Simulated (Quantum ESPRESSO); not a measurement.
# BaF2 (Frankdicksonite): phonons by level of theory, part 7 of 7

Aim: how far do the phonons of BaF2 (Frankdicksonite) hang on the functional and the potentials?

Quantum ESPRESSO 7.5; DFT LDA, scalar-relativistic, plane waves, PseudoDojo norm-conserving pseudopotentials.

So far. Step 29 (Linear response at Γ, vdW-DF-cx, GBRV ultrasoft): The acoustic modes at Γ come out as far as 6.5 cm⁻¹ from zero, where they should vanish, a small numerical error; the Born charges miss their sum rule by 5.6e-4 e, which is good. Step 30 (Modes with the sum rule, vdW-DF-cx, GBRV ultrasoft): With vdW-DF-cx and GBRV ultrasoft the highest optical mode lies at 243 cm⁻¹, -6.1 % from the first level, in a cell 7.1 % larger.

**35. Zone-centre response, LDA, JTH PAW**

Level of this step: DFT LDA, scalar-relativistic, plane waves, JTH PAW pseudopotentials (Quantum ESPRESSO).

It starts from a fresh copy of the ground state of step 34.

ph.in

```
phonons
 &inputph
    prefix='x',
    outdir='./tmp',
    fildyn='g.dyn',
    tr2_ph=1.0d-18,
    epsil=.true.,
 /
0.000000000000 0.000000000000 0.000000000000
```

Command:

```sh
$ OMP_NUM_THREADS=1 mpirun -n 4 ph.x -nk 4 -in ph.in > ph.out
```

Log:

```text
[banners, grids, parts of the stress and lines that vanish by symmetry left out]
[banner, memory and clock lines left out]
Program PHONON v.7.5

[...]
Exchange-correlation= PW
                           (   1   4   0   0   0   0   0)
[...]
kinetic-energy cut-off    =      50.0000  Ry
     charge density cut-off    =     250.0000  Ry
     convergence threshold     =      1.0E-18
[...]
Exchange-correlation= PW
                           (   1   4   0   0   0   0   0)
[...]
q = (   0.0000000   0.0000000   0.0000000 )
     49 Sym.Ops. (with q -> -q+G )
     G cutoff =  415.9579  (  25101 G-vectors)     FFT grid: ( 45, 45, 45)
     G cutoff =  332.7663  (  18053 G-vectors)  smooth grid: ( 40, 40, 40)
     number of k points=    29
[...]
Mode symmetry, O_h (m-3m)  point group:
[...]
Dielectric constant
[...]
End of electric fields calculation
          Dielectric constant in cartesian axis
[...]
Effective charges Sum: Mean:       -0.00238
[...]
Effective charges (d Force / dE) in cartesian axis with asr applied:
           atom    1  Ba    Mean Z*:        2.60920
[...]
atom    2  F     Mean Z*:       -1.30460
[...]
atom    3  F     Mean Z*:       -1.30460
[...]
q = (    0.000000000   0.000000000   0.000000000 )
[...]
freq (    1) =       0.036415 [THz] =       1.214661 [cm-1]
     freq (    2) =       0.036415 [THz] =       1.214661 [cm-1]
     freq (    3) =       0.036415 [THz] =       1.214661 [cm-1]
     freq (    4) =       6.236165 [THz] =     208.016078 [cm-1]
     freq (    5) =       6.236165 [THz] =     208.016078 [cm-1]
     freq (    6) =       6.236165 [THz] =     208.016078 [cm-1]
     freq (    7) =       7.902059 [THz] =     263.584317 [cm-1]
     freq (    8) =       7.902059 [THz] =     263.584317 [cm-1]
     freq (    9) =       7.902059 [THz] =     263.584317 [cm-1]
[...]
Mode symmetry, O_h (m-3m)  point group:
     freq (   1-   3) =          1.2  [cm-1]   --> T_1u G_15  G_4- I
     freq (   4-   6) =        208.0  [cm-1]   --> T_1u G_15  G_4- I
     freq (   7-   9) =        263.6  [cm-1]   --> T_2g G_25' G_5+ R
```

Run time: 2.6 min. Hardware: 4 MPI ranks of Arm Neoverse V1, shared host.

Read from the output:

```yaml
miss_of_the_charge_sum_rule: 0.002370 e
largest_acoustic_frequency_at_the_zone_centre_before_the_sum_rule: 1.21 cm⁻¹
highest_optical_zone_centre_mode_no_lo_to_term: 263.6 cm⁻¹
lowest_optical_zone_centre_mode: 208.0 cm⁻¹
mean_high_frequency_dielectric_constant: 2.448
largest_born_charge_in_size_third_of_the_trace: 2.608 e
```

Born charge (rows field, columns displacement), before the sum rule (e), principal values of the symmetric part by kind of site:

```tsv
atom	atoms with these values	low	middle	high	mean
Ba1	1	2.61	2.61	2.61	2.61
F2	2	-1.31	-1.31	-1.31	-1.31
```

In full for Ba1:

```
2.61 0.00 0.00
0.00 2.61 0.00
0.00 0.00 2.61
```

The acoustic modes at Γ come out as far as 1.2 cm⁻¹ from zero, where they should vanish, a small numerical error; the Born charges miss their sum rule by 0.0024 e, which is good.

**36. Zone-centre analysis, LDA, JTH PAW**

dynmat.in

```
 &input
    fildyn='g.dyn',
    asr='simple',
    fileig='dynmat.eig',
    lperm=.true.,
 /
```

Command:

```sh
$ dynmat.x -in dynmat.in > dynmat.out
```

Log:

```text
[banners, grids, parts of the stress and lines that vanish by symmetry left out]
[banner, memory and clock lines left out]
Program DYNMAT v.7.5

     Reading Dynamical Matrix from file g.dyn
     ...Force constants read
     ...epsilon and Z* read
     A direction for q was not specified:TO-LO splitting will be absent

     Polarizability (A^3 units)
     multiply by 0.674464 for Clausius-Mossotti correction
         6.427519    0.000000   -0.000000
         0.000000    6.427519    0.000000
[...]
IR activities are in (D/A)^2/amu units

# mode   [cm-1]    [THz]      IR
    1     -0.00   -0.0000    0.0000
    2     -0.00   -0.0000    0.0000
[...]
8    263.58    7.9018    0.0000
    9    263.58    7.9018    0.0000

Electronic dielectric permittivity tensor (relative, adimensional)
[...]
... with zone-center polar mode contributions
[...]
-0.000000    7.111581   -0.000000
        -0.000000   -0.000000    7.111581

[end of the log left out, with the tail of the file of modes that dynmat.x writes under the same name]
```

Run time: 0.48 s. Hardware: 1 thread.

Read from the output:

- mean static dielectric constant: 7.112

Unit eigenvectors of the mass-weighted matrix after the sum rule; no LO-TO term. Modes at Γ, with each element's share of the kinetic energy:

```tsv
mode	frequency (cm⁻¹)	symmetry	Ba %	F %
1	0.0	acoustic	78	22
2	0.0	acoustic	78	22
3	0.0	acoustic	78	22
4	208.0	T1u	22	78
5	208.0	T1u	22	78
6	208.0	T1u	22	78
7	263.6	T2g	0	100
8	263.6	T2g	0	100
9	263.6	T2g	0	100
```

With LDA and JTH PAW the highest optical mode lies at 264 cm⁻¹, +1.9 % from the first level, in a cell 0.3 % larger.

**37. The ladder**

Simple sum rule. Levels:

```tsv
functional	potentials	ecutwfc (Ry)	k mesh	volume (Å³/atom)	pressure (GPa)	gap (eV)	optical mode 1 (cm⁻¹)	optical mode 2 (cm⁻¹)	optical mode 3 (cm⁻¹)	optical mode 4 (cm⁻¹)	optical mode 5 (cm⁻¹)	optical mode 6 (cm⁻¹)	mean ε∞	CPU time (s)
LDA	PseudoDojo norm-conserving	84	8x8x8	18.55	-0.01	6.712	202.2	202.2	202.2	258.8	258.8	258.8	2.449	1240
PBE	PseudoDojo norm-conserving	84	8x8x8	20.44	0	6.685	166.4	166.4	166.4	232.8	232.8	232.8	2.322	1688
PBE+D3(BJ)	GBRV ultrasoft	45	8x8x8	20.17	0	6.738	175.7	175.7	175.7	238.5	238.5	238.5	2.346	667
Wu-Cohen GGA	GBRV ultrasoft	45	8x8x8	19.58	-0.01	6.872	182.8	182.8	182.8	242.4	242.4	242.4	2.4	685.1
vdW-DF-cx	GBRV ultrasoft	45	8x8x8	19.86	-0.01	6.868	182.5	182.5	182.5	243	243	243	2.368	1066
LDA	JTH PAW	50	8x8x8	18.59	0.17	6.657	208	208	208	263.6	263.6	263.6	2.448	657
```

**38. Outcome**

* space group after relaxation: Fm-3m
* volume per atom: 18.5 Å³
* gap on the k-mesh: 6.71 eV
* highest optical zone-centre mode (no LO-TO term): 258.8 cm⁻¹
* lowest optical zone-centre mode: 202.2 cm⁻¹
* highest mode moved by the LO-TO term: 352.1 cm⁻¹
* mean high-frequency dielectric constant: 2.45
* largest Born charge in size (third of the trace): 2.62 e
* mean static dielectric constant: 7.43
* imaginary optical modes at the zone centre, first level (no q mesh in this session): none
* highest listed optical mode, LDA with PseudoDojo NC: 258.8 cm⁻¹
* highest listed optical mode, PBE with PseudoDojo NC: 232.8 cm⁻¹
* highest listed optical mode, PBE+D3(BJ) with GBRV ultrasoft: 238.5 cm⁻¹
* highest listed optical mode, Wu-Cohen GGA with GBRV ultrasoft: 242.4 cm⁻¹
* highest listed optical mode, vdW-DF-cx with GBRV ultrasoft: 243.0 cm⁻¹
* highest listed optical mode, LDA with JTH PAW: 263.6 cm⁻¹

Counted from their means, the levels span 9.7 % in volume and 12.5 % in the highest listed mode. ε∞ runs from 2.322 to 2.449 over the levels. At the LDA level the optical modes of BaF2 (Frankdicksonite) at the zone centre (no LO-TO term) run from 202 to 259 cm⁻¹. Along the directions run, the highest mode that the macroscopic field moves lies at 352 cm⁻¹. Lattice motion raises the mean dielectric constant from 2.449 to 7.429. The Born charge of F is -1.309 e against a formal charge of -1, somewhat above it. Of the 6 optical modes, 3 are infrared active alone and 3 are Raman active alone; inversion symmetry keeps the two sets apart. These are harmonic frequencies at zero temperature: anharmonic shifts and linewidths and thermal expansion are left out. Spin-orbit coupling is left out, which can matter for the heavy elements here.

[Host names and launcher messages were left out of these logs when they were recorded.]

[Logs are printed without paths, hosts, clocks, repeated set-up lines and the standing remarks that a program may print on its own settings, such as how far it seeks lower states.]

[Hosts, paths, dates, database ids (printed as entryN), source tags and the programs' standing remarks are cut or masked in the printed files.]
